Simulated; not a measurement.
## ZnSe (Stilleite, F-43m): from the cell to its phonons

Aim: the vibrations of ZnSe (Stilleite, F-43m), their spectra, and whether the structure is stable.

Method: DFT PBE, scalar-relativistic, plane waves, PAW.

The experiments to compare with:

For ZnSe, zincblende (pure ZnSe, earlier work), “Phonon-based partition of (ZnSe-like) semiconductor mixed crystals on approach to their pressure-induced structural transition” (2020, arxiv:2008.07187) quotes earlier work: Raman mode (TO) about 207 cm⁻¹ [Literature Raman frequency quoted as a normalising parameter in the cross-section model].

## Step 1: The structure

The structure is cubic, space group F-43m (No. 216). The conventional cell has a = 5.668 Å, b = 5.668 Å, c = 5.668 Å, α = 90.00°, β = 90.00°, γ = 90.00°. Nearest to Zn lie 4 Se at 2.45 Å. Nearest to Se lie 4 Zn at 2.45 Å. Farther neighbours and most contacts between anions are not listed.

Coordinates:

```cif
data_structure
_symmetry_space_group_name_H-M 'P 1'
_symmetry_Int_Tables_number 1
_cell_length_a 4.0076
_cell_length_b 4.0076
_cell_length_c 4.0076
_cell_angle_alpha 60.000
_cell_angle_beta 60.000
_cell_angle_gamma 60.000
_cell_volume 45.51
loop_
_atom_site_label
_atom_site_type_symbol
_atom_site_fract_x
_atom_site_fract_y
_atom_site_fract_z
_atom_site_occupancy
Zn1 Zn 0.00000 0.00000 0.00000 1
Se2 Se 0.25000 0.25000 0.25000 1
```

## Step 2: Bringing the structure to rest

Harmonic phonons are second derivatives at a point where the forces vanish, and they are wanted at zero stress, so atoms and cell are relaxed first.

The input, input.yaml:

```yaml
crystal:
  lattice:
    - [0.0, 2.8338, 2.8338]
    - [2.8338, 0.0, 2.8338]
    - [2.8338, 2.8338, 0.0]
  atoms:
    - { symbol: Zn, position: [0.0, 0.0, 0.0] }
    - { symbol: Se, position: [0.25, 0.25, 0.25] }
kpoints:
  mp_grid: { grid: [8, 8, 8] }
hamiltonian:
  xc: pbe
scf:
  occupations: { method: gaussian, width: 0.02 }
output:
  forces: true
  stress: true
  eigenvalues: true
relax:
  adjacent_minimum: "off"
  f_tol: 0.005
  max_steps: 80
  cell: { stress_tol: 0.05 }
```

Command:

```sh
$ dft run input.yaml --threads 4 --pin off --max-ram 7168MiB --backend cpu --events-out ev --progress --plain --runs-dir out
```

Numbers of over 12 decimals in the logs are rounded to 6 here.

Output:

```text
Engine: dft, aarch64-unknown-linux-gnu
Pseudopotentials: kind: paw
Pseudopotential: Zn, paw, valence charge 12, recommended cutoff 420 eV (normal), Zn.paw
Pseudopotential: Se, paw, valence charge 16, recommended cutoff 420 eV (normal), Se.paw
Functional definition: PBE
  parameter kappa = 0.804
  parameter beta = 0.066725
  exchange = pbe_x(kappa = kappa, mu = beta*pi^2/3)
  correlation = pbe_c(beta = beta)
Crystal: 2 atoms, lattice volume = 45.513 Å³
Basis set: ecut = 420 eV, 893 PW (Γ), exchange–correlation on 54×54×54 points (8 copies of the dense FFT grid, shifted against one another)
Bands: 18, of which v1, the nominal top of the filled ones, is band 14 counted from 1 (13 counted from 0)
Symmetry: 24 space group operations
Space group: F-43m (ITA 216), of the structure as read, at distance tolerance 3.6e-5 Å
k-points: 29 of 512 (time reversal used)
Non-local potential: Zn, projectors of the file, l = 0: 2, l = 1: 2, l = 2: 3, l = 3: 1
Non-local potential: Se, projectors of the file, l = 0: 2, l = 1: 2, l = 2: 3, l = 3: 1
PAW form: soft (Blöchl's): semilocal exchange-correlation on the pseudo side does not see the compensation charge
PAW one-centre angular grid: Zn, 590 points (default); XC on 64 Gauss nodes
PAW one-centre angular grid: Se, 590 points (default); XC on 64 Gauss nodes
Initial density: superposition of atomic densities (neutral atoms: chi_scale 0, normalization atom), corrected by the library's trained network
Initial wavefunctions: pseudopotential atomic-orbital guess
Functional: x = pbe(κ = 0.804, μ = 0.219515), c = pbe(β = 0.066725)
SCF iter   1: F=—  HF=-8789.526412 eV  |F-HF|=—  |Δ(HF+E_count)|=         —  Δρ=7.91e-4  dr2=4.16e-4  ethr=1.77e-3  ⟨swp⟩=5.9  Hψ=2663  notcnv=0
preconditioner: auto → none  [insulator: Δε(μ)=1.281 eV  Ē_g=11.918 eV  σ=0.020 eV  W_gap=1.00  n_scr=14 (ndim 8)  ℏωp=23.4 eV  f_vac=0.121  D(μ)=0.00/eV (n_scr^D=0)  ε∞_Penn≈4.8]
SCF iter   2: F=—  HF=-8789.526240 eV  |F-HF|=—  |Δ(HF+E_count)|=   1.72e-4  Δρ=3.62e-4  dr2=3.23e-5  ethr=1.49e-6  ⟨swp⟩=2.1  Hψ=1249  notcnv=0
SCF iter   3: F=—  HF=-8789.526260 eV  |F-HF|=—  |Δ(HF+E_count)|=   2.01e-5  Δρ=1.73e-4  dr2=7.26e-6  ethr=1.15e-7  ⟨swp⟩=2.0  Hψ=837  notcnv=0
SCF iter   4: F=—  HF=-8789.526260 eV  |F-HF|=—  |Δ(HF+E_count)|=   2.84e-8  Δρ=7.74e-5  dr2=1.04e-6  ethr=2.59e-8  ⟨swp⟩=2.0  Hψ=754  notcnv=0
SCF iter   5: F=—  HF=-8789.526263 eV  |F-HF|=—  |Δ(HF+E_count)|=   3.61e-6  Δρ=1.79e-5  dr2=2.25e-7  ethr=3.72e-9  ⟨swp⟩=2.0  Hψ=928  notcnv=0
SCF iter   6: F=-8789.526263 eV  HF=-8789.526263 eV  |F-HF|=4.67e-9  |Δ(HF+E_count)|=   1.40e-8  Δρ=4.34e-6  dr2=7.74e-9  ethr=3.57e-10  ⟨swp⟩=5.7  Hψ=2448  notcnv=0
SCF 1 converged in 6 iterations: F = -8789.526263 eV  dr2 = 7.74e-9
  greatest PAW one-centre occupation: 1.000 electrons in one spin orbital (limit 2), on the Se atom at site 1 (counted from 0), in its partial waves of l = 2
relax step   1: F+E_penalty+E_count = -8789.52626344 eV  Δ(F+E_penalty+E_count) = +0.000e0 eV  max|allowed force component| = 1.365e-16 eV/Å  Δτ_max = 0.0000 Å  P = +2.104 GPa  Ω = 45.513 Å³  (6 SCF iters, dr2 threshold 1.00e-7 eV, accepted)
Crystal: 2 atoms, lattice volume = 46.674 Å³
Basis set: ecut = 420 eV, 941 PW (Γ), exchange–correlation on 54×54×54 points (8 copies of the dense FFT grid, shifted against one another)
Initial density: handed on by an earlier stage of this run
Initial wavefunctions: those handed on with the density
iter 1 solved again at ethr=1.25e-6 eV; its pass at ethr=3.10e-3 eV (dr2=3.51e-4 eV) is discarded
SCF iter   1: F=—  HF=-8789.535335 eV  |F-HF|=—  |Δ(HF+E_count)|=         —  Δρ=7.92e-4  dr2=3.65e-4  ethr=1.25e-6  ⟨swp⟩=2.1  Hψ=3242  notcnv=0
preconditioner: auto → none  [insulator: Δε(μ)=1.194 eV  Ē_g=11.781 eV  σ=0.020 eV  W_gap=1.00  n_scr=14 (ndim 8)  ℏωp=23.1 eV  f_vac=0.127  D(μ)=0.00/eV (n_scr^D=0)  ε∞_Penn≈4.8]
SCF iter   2: F=—  HF=-8789.535292 eV  |F-HF|=—  |Δ(HF+E_count)|=   4.28e-5  Δρ=5.37e-4  dr2=7.95e-5  ethr=1.25e-6  ⟨swp⟩=2.0  Hψ=782  notcnv=0
SCF iter   3: F=—  HF=-8789.535295 eV  |F-HF|=—  |Δ(HF+E_count)|=   3.30e-6  Δρ=1.85e-4  dr2=1.80e-5  ethr=2.84e-7  ⟨swp⟩=2.0  Hψ=754  notcnv=0
SCF iter   4: F=—  HF=-8789.535291 eV  |F-HF|=—  |Δ(HF+E_count)|=   4.43e-6  Δρ=7.15e-5  dr2=1.23e-6  ethr=6.42e-8  ⟨swp⟩=2.0  Hψ=763  notcnv=0
SCF iter   5: F=-8789.535291 eV  HF=-8789.535291 eV  |F-HF|=1.71e-8  |Δ(HF+E_count)|=   1.84e-7  Δρ=1.02e-5  dr2=5.95e-8  ethr=7.14e-10  ⟨swp⟩=5.7  Hψ=2413  notcnv=0
SCF 2 converged in 5 iterations: F = -8789.535291 eV  dr2 = 5.95e-8
relax step   2: F+E_penalty+E_count = -8789.53529076 eV  Δ(F+E_penalty+E_count) = -9.027e-3 eV  max|allowed force component| = 6.245e-17 eV/Å  Δτ_max = 0.0000 Å  P = +0.530 GPa  Ω = 46.674 Å³  energy of the carried Pulay correction = -3.847e-4 eV  (5 SCF iters, dr2 threshold 2.00e-7 eV, accepted)
Crystal: 2 atoms, lattice volume = 47.078 Å³
iter 1 solved again at ethr=1.81e-7 eV; its pass at ethr=3.10e-3 eV (dr2=5.07e-5 eV) is discarded
SCF iter   1: F=—  HF=-8789.535872 eV  |F-HF|=—  |Δ(HF+E_count)|=         —  Δρ=2.65e-4  dr2=4.25e-5  ethr=1.81e-7  ⟨swp⟩=2.2  Hψ=3136  notcnv=0
preconditioner: auto → none  [insulator: Δε(μ)=1.156 eV  Ē_g=11.746 eV  σ=0.020 eV  W_gap=1.00  n_scr=14 (ndim 8)  ℏωp=23.0 eV  f_vac=0.127  D(μ)=0.00/eV (n_scr^D=0)  ε∞_Penn≈4.8]
SCF iter   2: F=—  HF=-8789.535862 eV  |F-HF|=—  |Δ(HF+E_count)|=   1.07e-5  Δρ=1.88e-4  dr2=9.61e-6  ethr=1.52e-7  ⟨swp⟩=2.0  Hψ=745  notcnv=0
SCF iter   3: F=—  HF=-8789.535863 eV  |F-HF|=—  |Δ(HF+E_count)|=   8.60e-7  Δρ=6.20e-5  dr2=2.09e-6  ethr=3.43e-8  ⟨swp⟩=2.0  Hψ=754  notcnv=0
SCF iter   4: F=-8789.535862 eV  HF=-8789.535862 eV  |F-HF|=3.17e-8  |Δ(HF+E_count)|=   3.32e-7  Δρ=2.36e-5  dr2=1.35e-7  ethr=7.14e-10  ⟨swp⟩=3.4  Hψ=2230  notcnv=0
SCF 3 converged in 4 iterations: F = -8789.535862 eV  dr2 = 1.35e-7
relax step   3: F+E_penalty+E_count = -8789.53586214 eV  Δ(F+E_penalty+E_count) = -5.714e-4 eV  max|allowed force component| = 9.310e-17 eV/Å  Δτ_max = 0.0000 Å  P = +0.031 GPa  Ω = 47.078 Å³  energy of the carried Pulay correction = -5.165e-4 eV  (4 SCF iters, dr2 threshold 2.00e-7 eV, accepted)
Basis set: ecut = 420 eV, 941 PW (Γ), exchange–correlation on 60×60×60 points (8 copies of the dense FFT grid, shifted against one another)
Initial wavefunctions: pseudopotential atomic-orbital guess (no wavefunctions were taken with the density)
iter 1 solved again at ethr=1.16e-7 eV; its pass at ethr=3.10e-3 eV (dr2=3.24e-5 eV) is discarded
SCF iter   1: F=—  HF=-8789.528137 eV  |F-HF|=—  |Δ(HF+E_count)|=         —  Δρ=7.56e-4  dr2=1.10e-5  ethr=1.16e-7  ⟨swp⟩=2.8  Hψ=3832  notcnv=0
preconditioner: auto → none  [insulator: Δε(μ)=1.160 eV  Ē_g=11.755 eV  σ=0.020 eV  W_gap=1.00  n_scr=14 (ndim 8)  ℏωp=23.0 eV  f_vac=0.127  D(μ)=0.00/eV (n_scr^D=0)  ε∞_Penn≈4.8]
SCF iter   2: F=—  HF=-8789.534254 eV  |F-HF|=—  |Δ(HF+E_count)|=   6.12e-3  Δρ=3.77e-4  dr2=2.44e-6  ethr=3.91e-8  ⟨swp⟩=2.0  Hψ=877  notcnv=0
SCF iter   3: F=—  HF=-8789.535954 eV  |F-HF|=—  |Δ(HF+E_count)|=   1.70e-3  Δρ=1.67e-4  dr2=5.80e-7  ethr=8.73e-9  ⟨swp⟩=2.0  Hψ=807  notcnv=0
SCF iter   4: F=—  HF=-8789.536354 eV  |F-HF|=—  |Δ(HF+E_count)|=   3.99e-4  Δρ=2.20e-5  dr2=3.60e-8  ethr=2.07e-9  ⟨swp⟩=2.0  Hψ=781  notcnv=0
SCF iter   5: F=—  HF=-8789.536360 eV  |F-HF|=—  |Δ(HF+E_count)|=   6.45e-6  Δρ=4.09e-6  dr2=5.01e-9  ethr=1.28e-10  ⟨swp⟩=2.0  Hψ=927  notcnv=0
SCF iter   6: F=—  HF=-8789.536360 eV  |F-HF|=—  |Δ(HF+E_count)|=   1.30e-8  Δρ=2.14e-6  dr2=1.17e-9  ethr=1.79e-11  ⟨swp⟩=2.0  Hψ=754  notcnv=0
SCF iter   7: F=—  HF=-8789.536360 eV  |F-HF|=—  |Δ(HF+E_count)|=   1.20e-8  Δρ=5.82e-7  dr2=7.49e-11  ethr=4.17e-12  ⟨swp⟩=2.0  Hψ=730  notcnv=0
SCF iter   8: F=-8789.536360 eV  HF=-8789.536360 eV  |F-HF|=2.73e-11  |Δ(HF+E_count)|=   1.51e-9  Δρ=9.53e-8  dr2=5.84e-12  ethr=1.00e-12  ⟨swp⟩=5.6  Hψ=2284  notcnv=0
SCF 4 converged in 8 iterations: F = -8789.536360 eV  dr2 = 5.84e-12
relax step   4: F+E_penalty+E_count = -8789.53635999 eV  Δ(F+E_penalty+E_count) = -4.978e-4 eV  max|allowed force component| = 4.857e-17 eV/Å  Δτ_max = 0.0000 Å  P = +0.030 GPa  Ω = 47.078 Å³  stress off target by 3.00e-2 GPa  SCF on the basis re-selected at this cell (its energy is not comparable with the rows above)  (8 SCF iters)
basis re-selected at this cell: Δ(F+E_penalty+E_count) = -4.978e-4 eV, ΔP = -0.001 GPa vs the last step (what re-selecting the basis moved, of the pressure what is left beyond the Pulay correction that the steps carried, after the strain that the cell walked since its last selection, with what the two solves' SCF thresholds leave and, on support functions, any second-order correction that the steps lacked; it is no measure of the basis error at this ecutwfc). The dense FFT grid was sized anew with the basis: this SCF ran on 30×30×30 points, the steps before it on 27×27×27, so part of this shift can come from that change (see relax.cell in the input reference). [rest of the remark cut]
SCF converged after 8 iterations
Free energy (F): -8789.536360 eV
Harris-Foulkes:  -8789.536360 eV  (|F-HF|=2.73e-11)
Internal energy: -8789.536360 eV  (E = F + TS)
E sigma→0 (E₀):  -8789.536360 eV
Fermi energy:    6.900760 eV
--- Per-component energies (eV) ---
  E_band       = -391.603764
  E_kinetic    = 249.346964
  E_local      = -4441.555071  (includes V_loc(G=0)·N_el)
  E_nonlocal   = 18.688600
  E_hartree    = 2055.232411
  E_xc         = -241.034876
  E_vxc        = -149.662735  (∫ρ·V_xc dr)
  E_paw        = -3739.765897  (= ΣΔE_a)
  E_vpaw       = -178.885478  (= ΣTr[D̂ρ^β])
  E_aug_tail   = -0.000935  (compensation charges beyond the density's cutoff)
  E_ewald      = -2690.447556
  E_smearing   = -0.000000  (= −TS)
  E_closure    = 0.000000  (closes the sum)
  Σ components = -8789.536360   (vs F -8789.536360, Δ=0.00e0)
--- Forces (eV/Å), atoms counted from 1 ---
  atom   1  Zn     0.00000000    -0.00000000    -0.00000000
  atom   2  Se     0.00000000     0.00000000     0.00000000
  max |Σ_I F_I| component: 4.28e-17 eV/Å
--- Stress (GPa, compression-positive) ---
        0.029986       0.000000       0.000000
        0.000000       0.029986       0.000000
        0.000000       0.000000       0.029986
  P = ⅓ Tr σ = 0.0300 GPa (0.300 kbar)
--- Band table (eV; the first three rows and the last of 29) ---
  k-point 0: bands = [... 10 lower, 0.2410, 6.3234, 6.3234, 6.3234, 7.4778, 12.1425, 12.1425, 12.1425]
  k-point 1: bands = [... 10 lower, 0.2398, 5.0278, 6.1808, 6.1808, 8.4725, 12.0587, 12.3849, 12.3849]
  k-point 2: bands = [... 10 lower, 0.2413, 3.3642, 5.8746, 5.8746, 8.9823, 12.7525, 12.7525, 12.7935]
  k-point 28: bands = [... 10 lower, 0.5148, 1.8029, 3.6992, 3.8168, 11.7189, 11.8067, 13.2172, 14.0397]
--- Relaxed structure (3 steps of the walk, 3 accepted, 1 SCFs on fresh bases) ---
  F+E_penalty+E_count = -8789.53635999 eV   max|allowed force component| = 4.857e-17 eV/Å   (the final SCF, on the basis selected at the relaxed cell)
  cell:  # Å, volume = 47.0785 Å³
    - [0, 2.865920, 2.865920]
    - [2.865920, 0, 2.865920]
    - [2.865920, 2.865920, 0]
  atoms:
    - { symbol: Zn, position: [0, 0, 0] }
    - { symbol: Se, position: [0.250000, 0.250000, 0.250000] }
```

Elapsed: 2.5 s, on 4 threads of Arm Neoverse V2, shared host; peak memory 0.37 GiB; 8.8 s of CPU time.

Relaxation path:

| step | energy less that of the first step (eV) | largest force component (eV/Å) | pressure (GPa) | volume (Å³) |
| --- | --- | --- | --- | --- |
| 1 | 0.0000 | 0.0000 | 2.10 | 45.51 |
| 2 | -0.0090 | 0.0000 | 0.53 | 46.67 |
| 3 | -0.0096 | 0.0000 | 0.03 | 47.08 |
| 4* | -0.0101 | 0.0000 | 0.03 | 47.08 |

Relaxation steps marked * repeat the geometry before them on a plane-wave basis chosen anew for their cell, so energy and pressure can jump there.

The run keeps the 24 symmetry operations that it works with, so distortions that break them were not tested.

| conventional cell, symmetrised | before | after | change |
| --- | --- | --- | --- |
| a (Å) | 5.668 | 5.732 | +1.1 % |
| b (Å) | 5.668 | 5.732 | +1.1 % |
| c (Å) | 5.668 | 5.732 | +1.1 % |
| volume (Å³/atom) | 22.76 | 23.54 | +3.4 % |

Final coordinates:

```xyz
2
Lattice="0.0000 2.8659 2.8659 2.8659 0.0000 2.8659 2.8659 2.8659 0.0000" Properties=species:S:1:pos:R:3 pbc="T T T"
Zn    0.0000    0.0000    0.0000
Se    1.4330    1.4330    1.4330
```

This step gave:

| Property | Result |
| --- | --- |
| pressure | 0.02999 GPa |
| gap on the k-mesh | 1.154 eV |
| volume per atom | 23.54 Å³ |
| direct gap on mesh | 1.154 eV |

In this step the volume went from 22.76 to 23.54 Å³/atom.

[end of part 1 of 2]

[Logs are printed without paths, hosts, clocks, repeated set-up lines and the standing remarks that a program may print on its own settings, such as how far it seeks lower states.]

[Hosts, paths, dates, database ids (printed as entryN), source tags and the programs' standing remarks are cut or masked in the printed files.]
